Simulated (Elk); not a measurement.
## VPbO3: a ladder in the basis cutoff

One start of VPbO3 is run at each rung of the basis cutoff.

Calculated with Elk 11.2.3 (patched build); LDA (Perdew-Wang) with U = 1.92 eV on V d (around mean field); all-electron APW+lo, Dirac cores, scalar-relativistic bands.

This is a report of a sequence of runs, with most program output left out.

### Step 1. Set-up

It takes space group Pm-3m (No. 221, cubic). Conventional cell: a = 3.933 Å, b = 3.933 Å, c = 3.933 Å, α = 90.00°, β = 90.00°, γ = 90.00°. V has 6 O at 1.97 Å nearest. Pb has 12 O at 2.78 Å nearest. Nearest to O lie 2 V at 1.97 Å and 4 Pb at 2.78 Å. Farther neighbours and most contacts between anions are not listed.

The cell comes from a database of computed structures and need not be the stable phase.

### Step 2. Rung 1 (rgkmax 4.5), start ferro +

The ladder starts at a small basis and climbs, to see from where on the results stand still.

The last three numbers of an atom's line are a seed field in its sphere. It points against the wanted moment and shrinks by the factor reducebf each loop.

elk.in reads:

```
tasks
  0

xctype
  3

rgkmax
  4.5

nempty
  12

swidth
  0.005

reducebf
  0.6

epsengy
  1e-05

maxscl
  100

lmaxi
  3

gmaxvr
  10.0

spinpol
  .true.

sppath
  './'

avec
  7.43148404537 0.00000000000 0.00000000000
  0.00000000000 7.43148404537 0.00000000000
  0.00000000000 0.00000000000 7.43148404537

atoms
  3
  'V.in'
  1
  0.5000000000 0.5000000000 0.5000000000   0.000000 0.000000 -0.150000
  'Pb.in'
  1
  0.0000000000 0.0000000000 0.0000000000   0.000000 0.000000 0.000000
  'O.in'
  3
  0.0000000000 0.5000000000 0.5000000000   0.000000 0.000000 0.000000
  0.5000000000 0.5000000000 0.0000000000   0.000000 0.000000 0.000000
  0.5000000000 0.0000000000 0.5000000000   0.000000 0.000000 0.000000

ngridk
  6 6 6

dft+u
  2 1
  1 2 0.070559 0.000000
```

The run is started by

```
$ OMP_NUM_THREADS=4 elk
```

Wall time 5.3 min (4 threads of Arm Neoverse V1, shared host); peak memory 0.22 GiB.

The run stopped without converging, so none of its numbers is a property of the system.

A smaller mixing step or another start is the usual next try.

After 100 loops the RMS change of the potential stands at 3e-05 Ha, and it does not fall steadily.

### Step 3. Rung 2 (rgkmax 5.5), start ferro +

elk.in: that of step 2 with these lines changed.

```diff
@@ -7,3 +7,3 @@
 rgkmax
-  4.5
+  5.5
 
@@ -28,3 +28,3 @@
 gmaxvr
-  10.0
+  12.0
```

The run is started by

```
$ OMP_NUM_THREADS=4 elk
```

Elapsed: 5.3 min, on 4 threads; peak memory 0.23 GiB.

Spin moment in the muffin-tin sphere by atom:

| atom | spin moment in the muffin-tin sphere (μB) |
| --- | --- |
| V1 | 0.182 |
| Pb2 | 0.001 |
| O3 | -0.002 |
| O4 | -0.002 |
| O5 | -0.002 |

This step gave:

```yaml
magnetization: 0.2030 μB
final_state: ferromagnetic
```

After 98 cycles the largest moment stands at 0.182 μB.

### Step 4. Rung 3 (rgkmax 6.5), start ferro +

elk.in: that of step 3 with these lines changed.

```diff
@@ -7,3 +7,3 @@
 rgkmax
-  5.5
+  6.5
```

The run is started by

```
$ OMP_NUM_THREADS=4 elk
```

Elapsed: 5.6 min, on 4 threads; peak memory 0.24 GiB.

Read from the output:

```yaml
magnetization: 0.2194 μB
final_state: ferromagnetic
largest_moment: 0.1986 μB
```

The largest moment moves by +0.02 μB from rung 2, at 1.1 times its CPU time.

### Step 5. Rung 4 (rgkmax 7.5), start ferro +

elk.in: that of step 4 with these lines changed.

```diff
@@ -7,3 +7,3 @@
 rgkmax
-  6.5
+  7.5
 
@@ -28,3 +28,3 @@
 gmaxvr
-  12.0
+  14.0
```

The run is started by

```
$ OMP_NUM_THREADS=4 elk
```

Wall time 6.1 min (4 threads); peak memory 0.27 GiB.

Read from the output:

```
magnetization  : 0.2771 μB
final state    : ferromagnetic
largest moment : 0.2515 μB
```

The largest moment moves by +0.05 μB from rung 3, at 1.1 times its CPU time.

### Step 6. Rung 5 (rgkmax 8.5), start ferro +

elk.in: that of step 5 with these lines changed.

```diff
@@ -7,3 +7,3 @@
 rgkmax
-  7.5
+  8.5
 
@@ -28,3 +28,3 @@
 gmaxvr
-  14.0
+  16.0
```

The run is started by

```
$ OMP_NUM_THREADS=4 elk
```

Wall time 3.6 min (4 threads); peak memory 0.29 GiB.

Numbers from this step:

```yaml
magnetization: 0.2963 μB
final_state: ferromagnetic
largest_moment: 0.2690 μB
```

The largest moment moves by +0.02 μB from rung 4, at 0.60 times its CPU time.

### Step 7. The rungs together

Ladder, by row:

| rung | rgkmax | state from the first start | moment, first (μB) | CPU time (s) |
| --- | --- | --- | --- | --- |
| 2 | 5.5 | ferromagnetic | 0.1817 | 1224 |
| 3 | 6.5 | ferromagnetic | 0.1986 | 1289 |
| 4 | 7.5 | ferromagnetic | 0.2515 | 1404 |
| 5 | 8.5 | ferromagnetic | 0.269 | 837.5 |

### Step 8. What came out

```yaml
range_of_the_moment_in_the_table_first_start: 0.182 to 0.269 μB
range_of_cpu_time: 14 min to 23 min
first_rung_from_which_all_stay_within_0p03_mu_b_of_the_last: 4
```

In words: From rung 4 on the result stays within 0.017 μB of the last rung, inside the margin of 0.03 μB set for it, at 168 % of the last rung's cost. Only the parallel start was run, so no other order was compared. Rung 1 gave no finished run and is missing from the table. The net moment is no whole number, as in a metal, where a U can create or inflate moments that the crystal lacks.

[Logs and program files are shortened in this print: banners, set-up blocks, solver, clock and traceback lines can be left out without a mark of their own.]

[Logs are printed without paths, hosts, clocks, repeated set-up lines and the standing remarks that a program may print on its own settings, such as how far it seeks lower states.]

[Hosts, paths, dates, database ids (printed as entryN), source tags and the programs' standing remarks are cut or masked in the printed files.]

[Where a cell is said to come from a database of computed structures, the database is the Materials Project.]
